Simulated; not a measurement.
# V_Zn in ZnS (F-43m), charge +1, part 2 of 2

How does the lattice of ZnS (F-43m) respond to V_Zn at charge +1, and which states lie at the filling edge? The model is a cell of 54 host atoms with 1 Zn taken out.

Plane-wave PAW DFT, r2SCAN; relaxation and single points of a defect supercell at fixed charge in a uniform background.

So far: Set-up; Geometry, r2SCAN.

### 3. Levels and charges at this geometry

Level of this step: plane-wave PAW DFT, r2SCAN; single point of a charged defect supercell on the structure relaxed with r2SCAN; PAW set soft_1.

Defect states can disperse in a cell of this size, so the energy is taken again at a 2×2×2 shifted mesh, on the relaxed structure. This run also reports how far each state near the gap is spread, and the spin density at the nuclei.

The sampling is now a 2×2×2 shifted mesh.

Input file qp1_M3.point/input.yaml:

```yaml
crystal:
  checkpoint: "../qp1_M3.relax.run"
  host: checkpoint
total_charge: 1
basis:
  ecutwfc: 500
  xc_grid: 2
hamiltonian:
  xc: r2scan
  pseudopotentials: { kind: paw, paw: { folder: soft_1 } }
kpoints:
  mp_grid: { grid: [2, 2, 2], shift: [0.5, 0.5, 0.5] }
magnetization:
  spin_polarized: true
  initial_magnetization: 3
  spin_locking: { lock_magnetization: hard }
scf:
  occupations: { method: fermi_dirac, width: 0.01 }
  max_iter: 100
output:
  forces: true
  eigenvalues: true
  charged_corrections:
    epsilon: 6.09
    static_epsilon: 9.21
    defect_position: [0.666667, 0.333333, 0.666667]
  eigenstates: { localisation: true }
  populations: true
  efg: {}
  band_densities: [{ bands: [v1, v1] }, { bands: [c1, c1] }]
  write_density: true
  write_potential: true
  volumetric_format: npy
  elf: true
checkpoint:
  read: "../qp1_M3.relax.run"
  write: "../qp1_M3.point.run"
  compress: false
  write_wavefunctions: false
  write_every: 100000
```

Command:

```console
dft run input.yaml --threads 4 --pin off --max-ram 15073MiB --backend cpu --events-out ev --progress --plain --runs-dir out
```

Numbers of over 12 decimals in the logs are rounded to 6 here.

The program printed:

```text
[...]
crystal.checkpoint: the structure is that of <dir>, a `relax` run, at its step 6: its result, under r2scan at a charge of 1 e; 53 atoms read, 0 with a starting moment; crystal.structure_sha256 for this input is
[...]
Crystal: 53 atoms, lattice volume = 1057.178 Å³
Basis set: ecut = 500 eV, 26813 PW (Γ), exchange–correlation on 180×180×180 points (8 copies of the dense FFT grid, shifted against one another)
Bands: 291, of which v1, the nominal top of the filled ones, is band 237 counted from 1 (236 counted from 0)
Symmetry: 1 space group operations
[...]
k-points: 4 of 8 (time reversal used)
[...]
Stability of the state it starts from, as read at its close in the collinear treatment: not read, because the mixer in use, unlike msr1, does not test its closes by its own steps (another_mixer); its run was given moments
Starting moments: Σ|m| = 3 μB on 53 of 53 sites; this step starts from the density that it was given
[...]
SCF iter  15: F=-110978.045465 eV  HF=-110978.045465 eV  |F-HF|=1.66e-8  |Δ(HF+E_count)|=   1.65e-8  Δρ=7.83e-7 (↑7.44e-7 ↓7.83e-7)  dr2=2.71e-8  dr2_τ=2.01e-10  dr2_m=6.53e-10  M=3.000 μB ∫|m|=3.309 μB  ethr=1.94e-11  ⟨swp⟩=9.0  Hψ=15247  notcnv=0
SCF 1 converged in 15 iterations: F = -110978.045465 eV  dr2 = 2.71e-8
[...]
this state was not tested for a lower state beside it, because the mixer in use, unlike msr1, does not test its closes by its own steps (another_mixer; see scf.mixing.algorithm and scf.lower_state_search)
SCF converged after 15 iterations
Magnetization: 3.0000 μB (238.0000 up, 235.0000 down)
Absolute magnetization: 3.3230 μB (∫|ρ↑−ρ↓|, with the PAW one-centre terms)
[...]
Per-site moments (μB) at R_I (Å): [(0.00488752, 0.959816), (0.070519, 0.959552), (0.00519715, 0.959407), [... 50 left out ...]
Free energy (F): -110978.045465 eV
[...]
Internal energy: -110978.040309 eV  (E = F + TS)
E sigma→0 (E₀):  -110978.042887 eV
Entropy (-TS):   -0.005156 eV (-0.097 meV/atom)
Fermi energy:    5.138952 (↑ 6.878889, ↓ 5.057433) eV
[...]
--- Forces (eV/Å), atoms counted from 1 ---
  atom   1  Zn    -0.00210672    -0.00166464    -0.00308558
  atom   2  S     -0.01195754    -0.06226747    -0.01287749
  [... 2 atoms left out ...]
  atom   5  Zn     0.03629361     0.01772399     0.09216935
  [... 3 atoms left out ...]
  atom   9  Zn     0.03396469     0.09131738     0.02107377
  [... 1 atom left out ...]
  atom  11  Zn    -0.04696698     0.01861237     0.01550107
  [... 10 atoms left out ...]
  atom  22  S      0.04430893     0.04524478     0.04889982
  [... 1 atom left out ...]
  atom  24  S     -0.04915216    -0.05249121     0.02824698
  [... 3 atoms left out ...]
  atom  28  S     -0.05206822     0.03116842    -0.05031717
  [... 8 atoms left out ...]
  atom  37  Zn     0.09015056     0.01848496     0.03435579
  [... 2 atoms left out ...]
  atom  40  S      0.02781128    -0.04981197    -0.05179343
  [... 2 atoms left out ...]
  atom  43  Zn     0.01931013     0.01869848    -0.05100587
  [... 8 atoms left out ...]
  atom  52  Zn     0.01593828    -0.05164561     0.01401871
  [... 1 atom left out ...]
  max |Σ_I F_I| component: 9.88e-4 eV/Å
--- PAW observables at the nuclei: V_zz in 10²¹ V/m², potentials from the cell's mean, atoms counted from 1 ---
  [... 8 lines on atoms farther from the defect left out ...]
  atom   5  Zn V_zz =    +1.323484   η = 0.8011   by run symmetry: allowed
            electrostatic potential = -3942.084827 V   contact ρ = 169878.776878 e/Å³   contact ρ_s (e/Å³): all electrons -0.459880, valence -0.449172
  [... 6 lines on atoms farther from the defect left out ...]
  atom   9  Zn V_zz =    +1.342353   η = 0.8079   by run symmetry: allowed
[...]
atom  11  Zn V_zz =    -1.684737   η = 0.8424   by run symmetry: allowed
[...]
atom  22  S  V_zz =    +7.991126   η = 0.0004   by run symmetry: allowed
[...]
atom  24  S  V_zz =    +2.742269   η = 0.1977   by run symmetry: allowed
[...]
atom  28  S  V_zz =    +2.765469   η = 0.1937   by run symmetry: allowed
[...]
atom  37  Zn V_zz =    +1.325924   η = 0.8156   by run symmetry: allowed
[...]
atom  40  S  V_zz =    +2.727010   η = 0.2004   by run symmetry: allowed
[...]
atom  43  Zn V_zz =    -1.692858   η = 0.8688   by run symmetry: allowed
[...]
atom  52  Zn V_zz =    -1.655497   η = 0.8759   by run symmetry: allowed
[...]
--- Charged-cell corrections in eV (Makov–Payne, q = +1.000 e, ε = 6.090 of the electrons, 9.210 with the ions) ---
[...]
E_corr1          = +0.335193  (monopole, q²α_M/2εL)
  F Makov-Payne    = n/a  (the rows are of the electrons' constant alone; dft place-levels tells what screens the charge)
[...]
--- Band table (eV; the first three rows and the last of 8) ---
[...]
[... further k-points left out ...]
--- Löwdin populations: 53 sites ---
  site symbol       q [e]    m [muB]
     0     Zn     10.6700     0.0009
     1      S      7.0720     0.1068
  [... 2 atoms left out ...]
     4     Zn     10.6664     0.0007
  [... 3 atoms left out ...]
     8     Zn     10.6664     0.0007
  [... 1 atom left out ...]
    10     Zn     10.6671     0.0013
  [... 10 atoms left out ...]
    21      S      6.8365     0.5468
  [... 1 atom left out ...]
    23      S      6.9189     0.3819
  [... 3 atoms left out ...]
    27      S      6.9186     0.3828
  [... 8 atoms left out ...]
    36     Zn     10.6663     0.0007
  [... 2 atoms left out ...]
    39      S      6.9191     0.3813
  [... 2 atoms left out ...]
    42     Zn     10.6670     0.0013
  [... 8 atoms left out ...]
    51     Zn     10.6670     0.0013
  [... 1 atom left out ...]
  spilling = 0.010334 (of n_electrons = 473.000000)
--- Band densities, each state counted as filled ---
  window                                       electrons  max residual (eV)  cut levels
  bands: [v1, v1]                    1.000000 + 1.000000             2.0e-4           2
  bands: [c1, c1]                    1.000000 + 1.000000             1.7e-4           2
```

Wall time 7.8 min (4 threads of Arm Neoverse V2, shared host); peak memory 8 GiB.

Under r2SCAN at a 2×2×2 shifted mesh the largest force component on this structure is 0.12 eV/Å, so it isn't at rest in these settings.

From eigenstates.tsv, first k-point; energies on the run's zero. The participation number counts the atoms that a state is spread over, of 53; bands count from 0.

```csv
spin,band,energy (eV),occupation,participation,largest share on,share
down,227,4.598,1.00,36.0,S49,0.07
down,228,4.598,1.00,36.0,S18,0.06
down,229,4.692,1.00,33.4,S40,0.06
down,230,4.724,1.00,37.6,S47,0.05
down,231,4.815,1.00,33.9,S12,0.06
down,232,4.816,1.00,33.9,S44,0.06
down,233,5.105,0.01,29.4,S40,0.10
down,234,5.106,0.01,29.4,S28,0.08
down,235,5.320,0.00,3.7,S22,0.51
down,236,5.540,0.00,8.3,S40,0.27
down,237,5.540,0.00,8.3,S28,0.29
up,232,4.655,1.00,25.8,S24,0.11
up,233,4.754,1.00,42.7,S22,0.05
up,234,4.837,1.00,29.8,S28,0.09
up,235,4.837,1.00,29.8,S24,0.11
up,236,5.220,1.00,38.0,S28,0.06
up,237,5.221,1.00,38.0,S24,0.06
up,238,8.530,0.00,50.8,Zn3,0.03
up,239,9.242,0.00,44.1,Zn41,0.03
up,240,9.443,0.00,37.3,Zn21,0.06
up,241,9.603,0.00,46.6,Zn19,0.04
up,242,9.604,0.00,46.6,Zn33,0.04
```

Valence electrons by atom (Löwdin), nearest atoms first, with the excess over far atoms of the same element, which can also hold differences between inequivalent host sites (the log counts sites from 0):

```csv
atom,distance from the centre (Å),electrons,excess
S40,2.37,6.919,-0.167
S24,2.38,6.919,-0.168
S28,2.38,6.919,-0.168
S22,2.49,6.836,-0.250
Zn11,3.78,10.667,-0.002
Zn43,3.78,10.667,-0.002
Zn52,3.78,10.667,-0.002
Zn9,3.79,10.666,-0.003
```

The largest moments in the atoms' spheres: S22 0.34, S28 0.23, S24 0.23, S40 0.23, S34 0.08, S20 0.08 μB.

Isotropic hyperfine couplings from the contact spin densities (Fermi contact term with core polarisation, no dipolar part), the largest:

```csv
atom,isotope,distance from the centre (Å),contact spin density (e/Å³),A (MHz)
S22,33S,2.49,0.938,15.9
S28,33S,2.38,0.761,12.9
S24,33S,2.38,0.760,12.9
S40,33S,2.37,0.760,12.9
Zn41,67Zn,3.83,-0.550,-7.6
Zn29,67Zn,3.83,-0.550,-7.6
Zn45,67Zn,3.83,-0.550,-7.6
Zn35,67Zn,3.79,-0.461,-6.4
Zn37,67Zn,3.79,-0.460,-6.4
Zn50,67Zn,3.79,-0.460,-6.4
```

Spin density in the ac plane at fractional y = 0.333, through the centre, with atoms of Zn within 0.45 Å of it.

Values in e/Å³, 13 rows by 16 columns, each cell a mean:
```
 0.006  0.000  0.003  0.003  0.001  0.014  0.003  0.002  0.008  0.001  0.009  0.010  0.001  0.004  0.002  0.001
 0.000  0.000  0.002  0.007  0.004  0.000  0.000  0.001  0.027  0.040  0.008  0.000  0.000  0.004  0.007  0.002
 0.000  0.000  0.000  0.001  0.002  0.001  0.000  0.000  0.011  0.034  0.019  0.002  0.000  0.000  0.002  0.002
 0.004  0.000  0.000  0.000  0.005  0.011  0.000  0.001  0.002  0.002  0.002  0.001  0.001  0.000  0.000  0.008
 0.023  0.000  0.003  0.003  0.004  0.031  0.001  0.001  0.025  0.018  0.002  0.001  0.013  0.023  0.002  0.011
 0.000  0.000  0.008  0.010  0.010  0.000 -0.002  0.002  0.025  0.066  0.021  0.002  0.012  0.053  0.022  0.003
 0.005  0.000  0.002  0.005  0.005  0.003  0.000  0.004  0.008  0.009  0.012  0.002  0.001  0.009  0.008  0.007
 0.000 -0.001  0.000  0.000  0.000  0.000  0.000  0.000  0.000 -0.002 -0.001 -0.001  0.000  0.000 -0.001  0.001
 0.023 -0.001  0.003  0.001  0.002  0.018  0.001  0.001  0.003  0.000  0.031  0.015  0.000  0.001  0.000  0.016
 0.003  0.000  0.007  0.007  0.001  0.001  0.000  0.001  0.009  0.009  0.003  0.004  0.001  0.005  0.004  0.000
 0.000  0.000  0.002  0.007  0.009  0.002  0.000  0.001  0.008  0.009  0.003  0.000  0.000  0.002  0.007  0.003
 0.000  0.000  0.000  0.001  0.002  0.000 -0.001  0.000  0.001  0.002  0.001  0.000  0.000  0.000  0.001  0.001
 0.006  0.000  0.000  0.000  0.005  0.022 -0.001  0.003  0.003  0.000  0.022  0.005  0.000  0.000  0.000  0.006
```
Columns run along a (11.4 Å), rows up along c (11.4 Å). Atoms in or near the plane, at fractional coordinates: Zn at (0.00, 0.00), Zn at (0.00, 0.34), Zn at (0.00, 0.67), Zn at (0.33, 0.00), Zn at (0.33, 0.33), Zn at (0.33, 0.67), Zn at (0.67, 0.00), Zn at (0.67, 0.33).

Electrostatic potential energy in the ac plane at fractional y = 0.333, through the centre, with atoms of Zn within 0.45 Å of it. With pseudopotentials it is smooth inside the atoms' cores, unlike the true potential.

Ten even steps from '0' (-58 eV) to '9' (12 eV), each cell a mean:
```
01489989851015898987300379999862
54689877886446888788854579877887
98899876789989998768998899976689
99999987789999999888999999998789
99999999899999999999999999999889
89999998777899999999999999999877
47999998522589999999999999999632
02799998510048999999999999999720
01589999851026899999999999999862
54689877887557888889999999987887
98999876789999998778999999986789
99999987789999999878999999998789
99999999899999999998999999999989
89999999878999999998789999999877
37999998532589999985336899999632
02699998610037999985001589999720
01489999851026899997300279999862
55689877887557888788864578877887
98999876789989998667998899976689
99999987789999999878899999998789
99999999899999999998999999999889
89999999878999999988789999999877
47999998632589999984236899999632
02699999610037999984001589999730
```
Columns run along a (11.4 Å; values clipped at the 3rd and 97th percentile), rows up along c (11.4 Å). Atoms in or near the plane, at fractional coordinates: Zn at (0.00, 0.00), Zn at (0.00, 0.34), Zn at (0.00, 0.67), Zn at (0.33, 0.00), Zn at (0.33, 0.33), Zn at (0.33, 0.67), Zn at (0.67, 0.00), Zn at (0.67, 0.33).

Valence density in the ac plane at fractional y = 0.333, through the centre, with atoms of Zn within 0.45 Å of it. It is the smooth field of the valence electrons, not physical close to the nuclei.

Ten steps, logarithmic in the rise over the least value, from '_' (0 e/Å³) to '@' (28 e/Å³), each cell a mean:
```
%%##--............--##%%**::..........::++%%%%==::..........::**
----::....::::::::..::----::..::::::::::::--==--::..::::::::..::
..........::::::::::............::::::::..............::::::::..
__________..::::::::..__________....::::..__________....::::::..
____________..........______________......______________........
..____________....::....__________________________________..::::
==::__________..--++**--..________________________________::==++
@@**::..______..--##@@%%==..____________________________..::++@@
%%**--............--##%%++::........________________........--**
----::....::::::::..::----::..::::::....____________..::::::::::
..........::::::::::............::::::....__________..::::::::..
__________..::::::::..__________..::::::..____________..::::::..
____________..........____________........______________........
..____________....::....____________........______________..::::
++::__________..::++**==..__________..--++++--..__________::==**
@@**::..______..::**@@%%++..________..--##@@%%--..______..::++@@
%%##--............--##%%**::..........::++%%%%++::..........::**
----::....::::::::..::----::..::::::::::..::----::..::::::::..::
....__....::::::::::............::::::::..............::::::::..
__________....::::::..__________..::::::....________....::::::..
____________..........____________..........____________........
..____________....::....____________........______________..::::
==::__________..::==++--..__________..--++++::..__________::==**
@@**::..______..::**@@@@++....______..==%%@@##--..______..::++@@
```
Columns run along a (11.4 Å), rows up along c (11.4 Å). Atoms in or near the plane, at fractional coordinates: Zn at (0.00, 0.00), Zn at (0.00, 0.34), Zn at (0.00, 0.67), Zn at (0.33, 0.00), Zn at (0.33, 0.33), Zn at (0.33, 0.67), Zn at (0.67, 0.00), Zn at (0.67, 0.33).

From the caveats of place-levels on the r2SCAN run of this state at a 2×2×2 shifted mesh, each cut to its opening words:

- charge +1 (3 μB): it parts from the run at its places by a charge that spreads by about 1.9 Å along one vector (1.6 Å or more is wide), by its potential at epsilon 6.09, taken [...]
- charge +1 (3 μB): the host's ions (past the first shell or, of a walk that freed a part, those that it held) aren't shown at rest: they stand up to 0.044 Å off their sites, 0.60 [...]
- charge +1 (3 μB): its moments are held at its close (magnetization.spin_locking), by a field of 0.082 eV a Bohr magneton, and its energy and levels are of the state that this [...]
- charge +1 (3 μB): flagged: stability check not made

### 4. Results

- charge: +1
- total moment: 3.00 μB, locked in the input
- energy over the lowest state of this charge, uncorrected: 0.05 eV
- energy gained in the first finished relaxation of this state as set up: 0.55 eV, from the randomly displaced start
- largest displacement from the ideal sites: 0.16 Å
- atoms nearest to the centre: S 2.37, S 2.38, S 2.38, S 2.49, Zn 3.78, Zn 3.78, Zn 3.78, Zn 3.79, Zn 3.79, Zn 3.79, Zn 3.79, Zn 3.79, Zn 3.79, Zn 3.83 Å
- states at the filling edge: filled in part
- largest moment in an atom's sphere: 0.34 μB on S22

What this shows: At charge +1 the cell relaxes by 0.55 eV from its start (a figure that depends in part on that start) in its first finished relaxation; after the last one (r2SCAN) atoms stand up to 0.16 Å from the ideal sites. place-levels (r2SCAN) holds charge +1 at 1 μB (lowest) and 3 μB (0.08 eV over the lowest), and puts (+1/0) at 0.00 eV (with band filling) above the valence top, with a gap of 2.70 eV. Another run of this charge, with another spin or start, lies 0.05 eV lower under r2SCAN at a 2×2×2 shifted mesh, a margin that sampling or further relaxation can turn. The energy fell by 0.552 eV from the randomly displaced start; against the sites as typed, S22 ends farthest off, by 0.16 Å, once the mean shift is taken out. Under r2SCAN at a 2×2×2 shifted mesh, some levels at the filling edge are filled in part, under a smearing of 0.01 eV. Under r2SCAN the spin or a carrier reads as spread out; as far as it is, those hyperfine couplings shrink as the cell grows and aren't those of a centre alone. Keep in mind: r2SCAN makes the gap too small and tends to spread out bound carriers; force components of up to 0.12 eV/Å remain in a run at the final settings.

[Logs are printed without paths, hosts, clocks, repeated set-up lines and the standing remarks that a program may print on its own settings, such as how far it seeks lower states.]

[Hosts, paths, dates, database ids (printed as entryN), source tags and the programs' standing remarks are cut or masked in the printed files.]

[A defect's name tells the site on which it was built; relaxed atoms can leave that site.]

[For some hosts the program warned that the k-mesh of the response run may be too coarse for force constants and the static dielectric constant; such warnings are not shown here.]
